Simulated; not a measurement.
**Cost against accuracy in the optics of ZnS (Wurtzite-2H)**

Settings are changed, step by step, from a base run on ZnS (Wurtzite-2H). The cell comes from an older database entry, whose edges can differ from later determinations, mostly by under a per cent.

Method: DFT, PBE, plane-wave PAW, default files, scalar-relativistic, independent-particle optical response without local fields.

The database entry behind the starting cell differs from later determinations by our own check (about 0.4 % short), so it need not match the best structure at ambient conditions.

In doubt: masses and optical values from hybrid runs of this build are listed as unsure, which bears on optical spectra.

### 1. Starting point

Symmetry: P6_3mc, No. 186, hexagonal system. Conventional cell: a = 3.811 Å, b = 3.811 Å, c = 6.234 Å, α = 90.00°, β = 90.00°, γ = 120.00°. Nearest to Zn lie 4 S at 2.31 to 2.40 Å. Nearest to S lie 4 Zn at 2.31 to 2.40 Å. Farther neighbours and most contacts between anions are not listed.

### 2. Spectrum

The spectrum is a sum over vertical transitions between filled and empty bands at the fixed density, so many empty bands are needed.

The input, input.yaml:

```yaml
crystal:
  lattice:
    - [3.811, 0.0, 0.0]
    - [-1.9055, 3.3004228138, 0.0]
    - [0.0, 0.0, 6.234]
  atoms:
    - { symbol: Zn, position: [0.6666666667, 0.3333333333, 0.5] }
    - { symbol: Zn, position: [0.3333333333, 0.6666666667, 0.0] }
    - { symbol: S, position: [0.6666666667, 0.3333333333, 0.885] }
    - { symbol: S, position: [0.3333333333, 0.6666666667, 0.385] }
kpoints:
  mp_grid: { grid: [7, 7, 4] }
scf:
  occupations: { method: fixed }
hamiltonian:
  xc: pbe
  pseudopotentials: { kind: paw }
output:
  optics:
    e_range: [0, 20]
    de: 0.05
    sigma: 0.1
    nscf_kmesh: { grid: [9, 9, 4] }
    bands: { spectra_wanted_up_to: 20 }
```

Started as:

```bash
> dft run input.yaml --threads 4 --pin off --max-ram 8192MiB --backend cpu --events-out ev --progress --plain --runs-dir out
```

Numbers of over 12 decimals in the logs are rounded to 6 here.

What it wrote:

```text
[...]
Crystal: 4 atoms, lattice volume = 78.411 Å³
Basis set: ecut = 420 eV, 1521 PW (Γ)
Bands: 22, of which v1, the nominal top of the filled ones, is band 18 counted from 1 (17 counted from 0)
[...]
Space group: P63mc (ITA 186), of the structure as read, at distance tolerance 4.3e-5 Å
k-points: 24 of 196 (time reversal used)
[...]
preconditioner: auto → Resta (q_TF=auto, 2.396 Å⁻¹)  ε∞=6.6  [insulator: Δε(μ)=2.242 eV  Ē_g=10.669 eV  n_scr=22 (ndim 8)  ℏωp=25.2 eV  f_vac=0.040  ε∞_Penn≈6.6]
[...]
SCF 1 converged in 9 iterations: F = -8445.419758 eV  dr2 = 6.88e-12
[...]
SCF converged after 9 iterations
Free energy (F): -8445.419758 eV
[...]
Fermi energy:    5.866352 eV
[...]
(head of the table of spectra)
# eps_inf(xx yy zz) = 6.231619 6.231619 6.276605
# eps_inf_bands = all
# eps_inf_summed_bands(xx yy zz) = 6.166962 6.166962 6.211918
# eps_inf_completed(xx yy zz) = 6.231619 6.231619 6.276605
# k_sum = mesh_cells
# eps2_relative_error = 0.0006
# eps_inf_relative_error = 0.0037
# f_sum_n_eff(xx yy zz) = 17.674096 17.674096 17.653491 of n_electrons = 36.000000
# f_sum_n_eff_momentum_only(xx yy zz) = 19.344683 19.344683 19.259055
# n_bands = 58
# n_bands_set_by = photon_energy
# valid_up_to_ev = 30.740911
# evaluated_top_ev = 46.300000
# all_electron_strengths = true
# band_completion = completed
# lanczos_steps = 8
# wanted_up_to_ev = 20.000000
# change_inside_cells = 0.0006 (estimated)
```

The job ended after 79 s (4 threads of Arm Neoverse V1, shared host; peak memory 0.92 GiB; 5.2 min of CPU time).

Read-outs, printed or worked out from the files:

- electronic dielectric constant ε∞, mean over x, y and z (by symmetry where fewer were run): 6.247
- absorption onset, first axis (α over 10⁴ cm⁻¹, or the direct gap if that lies higher): 2.294 eV
- main peak of Im epsilon, first axis: 6.95 eV
- photocurrent from vertical transitions in a film 500 nm thick on a perfect mirror (two passes), AM1.5G, no front reflection, all carriers collected: 8.875 mA/cm²
- least direct gap on the mesh: 2.247 eV
- bands summed: 58
- spectra valid up to: 30.74 eV
- program's estimate of the k-sum error in Im epsilon: 0.06 %
- electrons in the f-sum: 17.67

The Im ε has structure finer than the step of the table below, so its rows give means over 0.5 eV, whole bins alone (the curve runs from 0 to 20 eV). Peaks (eV: height): E ∥ x or y 5.40: 12.2, 5.85: 12.3, 6.95: 12.8; E ∥ z 5.20: 11.8, 6.70: 12.9.

Table of Im ε by photon energy; means over each step:

```tsv
photon energy (eV)	E ∥ x or y	E ∥ z
1.5	0	0
2.0	0.0134	0.0193
2.5	0.578	0.696
3.0	0.977	1.18
3.5	1.27	1.53
4.0	3.10	2.07
4.5	4.70	5.73
5.0	7.91	11.2
5.5	11.1	11.5
6.0	10.3	7.14
6.5	9.21	9.58
7.0	11.3	10.9
7.5	7.91	6.62
8.0	6.19	6.06
8.5	5.88	5.58
9.0	3.79	3.70
9.5	3.23	3.00
10.0	3.30	3.38
10.5	2.90	2.98
11.0	1.93	1.97
11.5	1.55	1.59
12.0	1.44	1.47
12.5	1.14	1.09
13.0	1.07	1.05
13.5	0.922	0.978
14.0	0.750	0.887
14.5	0.738	0.749
15.0	0.644	0.743
15.5	0.533	0.613
16.0	0.464	0.475
16.5	0.456	0.436
17.0	0.453	0.441
17.5	0.414	0.373
18.0	0.393	0.346
18.5	0.387	0.366
19.0	0.411	0.443
19.5	0.413	0.456
```

### 3. Base functional on a coarse mesh, 6×6×3

A hybrid is affordable only on a coarse mesh and without interpolation, so the base functional is run as a yardstick in that way too.

input.yaml, the sections that differ from step 2:

```yaml
kpoints:
  mp_grid: { grid: [4, 4, 3] }
scf:
  occupations: { method: fixed }
  n_extra_bands: 16
output:
  optics:
    e_range: [0, 12]
    de: 0.05
    sigma: 0.2
    nscf_kmesh: { grid: [6, 6, 3] }
    kdotp_interpolation: "off"
    bands: scf
# crystal, hamiltonian: as in step 2
```

What it wrote:

```text
[...]
Crystal: 4 atoms, lattice volume = 78.411 Å³
Basis set: ecut = 420 eV, 1521 PW (Γ)
Bands: 34, of which v1, the nominal top of the filled ones, is band 18 counted from 1 (17 counted from 0)
[...]
k-points: 8 of 48 (time reversal used)
[...]
SCF 1 converged in 10 iterations: F = -8445.369160 eV  dr2 = 7.26e-14
[...]
SCF converged after 10 iterations
Free energy (F): -8445.369160 eV
[...]
Fermi energy:    5.879100 eV
[...]
(head of the table of spectra)
# eps_inf(xx yy zz) = 6.417949 6.417949 6.435517
# eps_inf_bands = summed_by_request
# eps_inf_summed_bands(xx yy zz) = 6.417949 6.417949 6.435517
# k_sum = mesh_points (output.optics.kdotp_interpolation: off)
# eps_inf_relative_error = 0.0723
# f_sum_n_eff(xx yy zz) = 15.468574 15.468574 15.326119 of n_electrons = 36.000000
# f_sum_n_eff_momentum_only(xx yy zz) = 16.999410 16.999410 16.885769
# n_bands = 34
# valid_up_to_ev = 14.654188
# evaluated_top_ev = 30.700000
# all_electron_strengths = true
```

Run time: 2.6 s. Hardware: 4 threads; peak memory 0.32 GiB; 7.5 s of CPU time.

Read-outs, printed or worked out from the files:

* electronic dielectric constant ε∞, mean over x, y and z (by symmetry where fewer were run): 6.424
* least direct gap on the mesh: 2.244 eV
* bands summed: 34
* spectra valid up to: 14.65 eV
* electrons in the f-sum: 15.47

The sum runs over mesh points 0.34 Å⁻¹ apart with no interpolation, so peaks are partly noise of the mesh and static values carry its error.

The runs together, line E ∥ x or y. Table of Im ε, E ∥ x or y by photon energy; read off at these points:

```tsv
photon energy (eV)	base run	base functional on a coarse mesh, 6×6×3
1.0	0	0
2.0	2.0e-5	0.567
3.0	0.978	1.7e-4
4.0	3.55	3.21
5.0	7.82	9.95
5.2	9.70	15.8
5.4	12.2	12.1
5.8	11.9	12.0
6.0	10.7	10.7
7.0	12.5	11.4
8.0	6.22	8.06
9.0	3.67	4.42
10.0	3.39	2.65
11.0	1.91	2.01
12.0	1.45	1.25
13.0	1.07	-
14.0	0.748	-
15.0	0.647	-
16.0	0.455	-
17.0	0.451	-
18.0	0.395	-
19.0	0.409	-
20.0	0.308	-
```

ε∞ goes from 6.25 to 6.42 and the least direct gap hardly moves (2.247 to 2.244 eV), in 3.2 % of the base run's time. The lines are 0.2 eV wide here and 0.1 eV there, which moves peaks by itself. This run lacks the estimate for the higher bands; the summed bands alone gave 6.18 in the other.

### 4. Hybrid HSE06

With a share of exact exchange the empty bands move up; the electron-hole attraction is still left out at this level.

This step: DFT, HSE06, plane-wave PAW, default files, scalar-relativistic, independent-particle optical response without local fields.

input.yaml: that of step 3 with these lines changed.

```diff
@@ -16,3 +16,3 @@
 hamiltonian:
-  xc: pbe
+  xc: hse06
   pseudopotentials: { kind: paw }
@@ -24,3 +24,2 @@
     nscf_kmesh: { grid: [6, 6, 3] }
-    kdotp_interpolation: "off"
     bands: scf
```

What it wrote:

```text
[...]
Crystal: 4 atoms, lattice volume = 78.411 Å³
Basis set: ecut = 420 eV, 1521 PW (Γ)
Bands: 34, of which v1, the nominal top of the filled ones, is band 18 counted from 1 (17 counted from 0)
[...]
k-points: 8 of 48 (time reversal used)
[...]
SCF 4 converged in 4 iterations: F = -8446.733281 eV  dr2 = 4.38e-13
[...]
Free energy (F): -8446.733281 eV
[...]
Fermi energy:    5.158471 eV
[...]
(head of the table of spectra)
# eps_inf(xx yy zz) = 4.911634 4.911634 4.957732
# eps_inf_bands = summed_by_request
# eps_inf_summed_bands(xx yy zz) = 4.911634 4.911634 4.957732
# k_sum = mesh_points (a hybrid's exchange is known at the k-points alone)
# f_sum_n_eff(xx yy zz) = 17.309170 17.309170 17.166227 of n_electrons = 36.000000
# f_sum_n_eff_momentum_only(xx yy zz) = 14.758350 14.758350 14.675491
# n_bands = 34
# valid_up_to_ev = 11.779803
# loss_band_truncation_warned_of = loss_summed_bands_xx loss_summed_bands_yy
# evaluated_top_ev = 33.500000
# all_electron_strengths = true
```

Elapsed: 5.9 min, on 4 threads; peak memory 0.98 GiB; 20 min of CPU time.

Read-outs, printed or worked out from the files:

| Property | Result |
| --- | --- |
| electronic dielectric constant ε∞, mean over x, y and z (by symmetry where fewer were run) | 4.927 |
| least direct gap on the mesh | 3.468 eV |
| spectra valid up to | 11.78 eV |
| electrons in the f-sum | 17.31 |

The sum runs over mesh points 0.34 Å⁻¹ apart with no interpolation, so peaks are partly noise of the mesh and static values carry its error.

The runs together, line E ∥ x or y. Table of Im ε, E ∥ x or y by photon energy; read off at these points:

```tsv
photon energy (eV)	yardstick	hybrid HSE06
1.500	0	0
1.750	0.00502	0
2.000	0.567	0
2.250	2.82	0
2.500	0.614	0
2.750	0.00588	0
3.000	1.7e-4	0.00253
3.250	0.109	0.297
3.500	3.17	1.54
3.700	6.26	0.602
3.750	6.14	0.349
4.000	3.21	0.00348
4.250	0.413	6.0e-5
4.500	3.19	0.0483
4.750	8.59	1.86
5.000	9.95	4.08
5.250	16.6	3.10
5.500	7.35	0.714
5.750	10.7	2.51
5.850	12.5	4.66
6.000	10.7	5.61
6.250	7.06	6.95
6.500	7.05	13.3
6.550	7.40	14.0
6.750	9.19	9.77
7.000	11.4	8.49
7.150	10.2	10.6
7.250	8.31	10.2
7.500	6.45	7.77
7.750	8.06	6.38
8.000	8.06	5.94
8.100	8.20	6.75
8.250	7.91	8.75
8.500	6.99	9.35
8.750	5.75	5.88
9.000	4.42	7.21
9.250	2.63	8.41
9.500	2.33	7.10
9.750	2.61	7.69
10.000	2.65	6.13
10.250	2.78	5.38
10.500	2.80	3.76
10.750	1.79	2.61
11.000	2.01	1.81
11.250	2.27	1.89
11.500	2.28	2.01
11.750	1.45	2.01
12.000	1.25	-
```

Against “base functional on a coarse mesh, 6×6×3”: ε∞ goes from 6.42 to 4.93 and the least direct gap goes from 2.24 to 3.47 eV, at 138 times that run's time.

### 5. Functional LDA

Another local or semilocal functional on the same cell shows how much of the result is the choice of functional.

This step: DFT, LDA, plane-wave PAW, default files, scalar-relativistic, independent-particle optical response without local fields.

input.yaml: that of step 4 with these lines changed.

```diff
@@ -11,8 +11,7 @@
 kpoints:
-  mp_grid: { grid: [4, 4, 3] }
+  mp_grid: { grid: [7, 7, 4] }
 scf:
   occupations: { method: fixed }
-  n_extra_bands: 16
 hamiltonian:
-  xc: hse06
+  xc: lda
   pseudopotentials: { kind: paw }
@@ -20,6 +19,6 @@
   optics:
-    e_range: [0, 12]
+    e_range: [0, 20]
     de: 0.05
-    sigma: 0.2
-    nscf_kmesh: { grid: [6, 6, 3] }
-    bands: scf
+    sigma: 0.1
+    nscf_kmesh: { grid: [9, 9, 4] }
+    bands: { spectra_wanted_up_to: 20 }
```

What it wrote:

```text
[...]
Crystal: 4 atoms, lattice volume = 78.411 Å³
Basis set: ecut = 420 eV, 1521 PW (Γ)
Bands: 22, of which v1, the nominal top of the filled ones, is band 18 counted from 1 (17 counted from 0)
[...]
k-points: 24 of 196 (time reversal used)
[...]
SCF 1 converged in 10 iterations: F = -8234.790862 eV  dr2 = 2.26e-12
[...]
SCF converged after 10 iterations
Free energy (F): -8234.790862 eV
[...]
Fermi energy:    5.589674 eV
[...]
(head of the table of spectra)
# eps_inf(xx yy zz) = 6.608024 6.608024 6.660085
# eps_inf_bands = all
# eps_inf_summed_bands(xx yy zz) = 6.542816 6.542816 6.594859
# eps_inf_completed(xx yy zz) = 6.608024 6.608024 6.660085
# k_sum = mesh_cells
# eps2_relative_error = 0.0006
# eps_inf_relative_error = 0.0037
# f_sum_n_eff(xx yy zz) = 17.653251 17.653251 17.635110 of n_electrons = 36.000000
# f_sum_n_eff_momentum_only(xx yy zz) = 19.423193 19.423193 19.338969
# n_bands = 58
# n_bands_set_by = photon_energy
# valid_up_to_ev = 30.564880
# evaluated_top_ev = 46.150000
# all_electron_strengths = true
# band_completion = completed
# lanczos_steps = 8
# wanted_up_to_ev = 20.000000
# change_inside_cells = 0.0006 (estimated)
```

Elapsed: 79 s, on 4 threads; peak memory 0.92 GiB; 5.2 min of CPU time.

Read-outs, printed or worked out from the files:

```
electronic dielectric constant ε∞, mean over x, y and z (by symmetry where fewer were run)                                                          : 6.625
absorption onset, first axis (α over 10⁴ cm⁻¹, or the direct gap if that lies higher)                                                               : 2.044 eV
main peak of Im epsilon, first axis                                                                                                                 : 6.794 eV
photocurrent from vertical transitions in a film 500 nm thick on a perfect mirror (two passes), AM1.5G, no front reflection, all carriers collected : 13.44 mA/cm²
least direct gap on the mesh                                                                                                                        : 1.989 eV
bands summed                                                                                                                                        : 58
spectra valid up to                                                                                                                                 : 30.56 eV
electrons in the f-sum                                                                                                                              : 17.65
```

The Im ε, E ∥ x or y has structure finer than the step of the table below, so its rows give means over 1 eV, whole bins alone (the curve runs from 0 to 20 eV). Peaks (eV: height): base run 5.4: 12.2, 5.8: 12.3, 7.0: 12.8; functional LDA 5.2: 12.9, 5.7: 12.8, 6.8: 13.0.

The runs together, line E ∥ x or y. The Im ε, E ∥ x or y by photon energy; means over each step:

```tsv
photon energy (eV)	base run	functional LDA
1	0	0
2	0.110	0.326
3	0.969	1.19
4	2.89	3.87
5	8.24	9.65
6	9.85	10.1
7	10.3	10.0
8	6.41	6.19
9	4.16	3.78
10	3.23	3.08
11	2.02	1.85
12	1.41	1.34
13	1.06	1.01
14	0.769	0.730
15	0.644	0.623
16	0.471	0.459
17	0.450	0.441
18	0.393	0.378
19	0.410	0.399
```

ε∞ goes from 6.25 to 6.63, the least direct gap goes from 2.25 to 1.99 eV, the onset goes from 2.29 to 2.04 eV and the main peak goes from 6.95 to 6.79 eV, at about the same cost.

(Continued in part 2 of 2.)

[Logs are printed without paths, hosts, clocks, repeated set-up lines and the standing remarks that a program may print on its own settings, such as how far it seeks lower states.]

[Hosts, paths, dates, database ids (printed as entryN), source tags and the programs' standing remarks are cut or masked in the printed files.]
